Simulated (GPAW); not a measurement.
Planning a run of GPAW 26.7.0 on Mg2Si (Fm-3m). The input:

```python
import json
import numpy as np
from gpaw.mpi import world
from gpaw.response.g0w0 import G0W0

gw = G0W0('full.gpw',
    filename='gw',
    kpts=[0, 5],
    bands=(10, 14),
    ecut=150,
    nbands=267,
    integrate_gamma='1BZ',
    ppa=True)
gw.calculate()
res = {mode: {k: v for k, v in r.items() if k != 'sigma_eskwn'}
       for mode, r in gw.all_results.items()}

if world.rank == 0:
    with open('result.json', 'w') as f:
        json.dump(res, f, default=lambda x: x.tolist())
```

```sh
mpirun -n 4 gpaw python run.py
```

The stored states that it reads are on a 4×4×4 mesh. It takes space group Fm-3m (No. 225, cubic). Conventional cell: a = 6.350 Å, b = 6.350 Å, c = 6.350 Å, α = 90.00°, β = 90.00°, γ = 90.00°. Nearest to Mg lie 4 Si at 2.75 Å. Si has 8 Mg at 2.75 Å nearest. Farther neighbours are not listed.

Question: Estimate wall time and host memory on 4 MPI ranks of Arm Neoverse N1, shared host.

It took 7.6 min; on shared hardware allow 3.8 min to 15 min. Peak host memory was 1.4 GiB.

The screening grows as filled bands × empty bands × pairs of k points, times the square of the screening basis for the matrix.

[Paths, hosts, dates, memory and timing lines, banners, echoed tables and standing remarks are left out of the program output.]

[Logs are printed without paths, hosts, clocks, repeated set-up lines and the standing remarks that a program may print on its own settings, such as how far it seeks lower states.]

[Runs of the session that timed out or met a known fault of the program may be left out.]

[Hosts, paths, dates, database ids (printed as entryN), source tags and the programs' standing remarks are cut or masked in the printed files.]
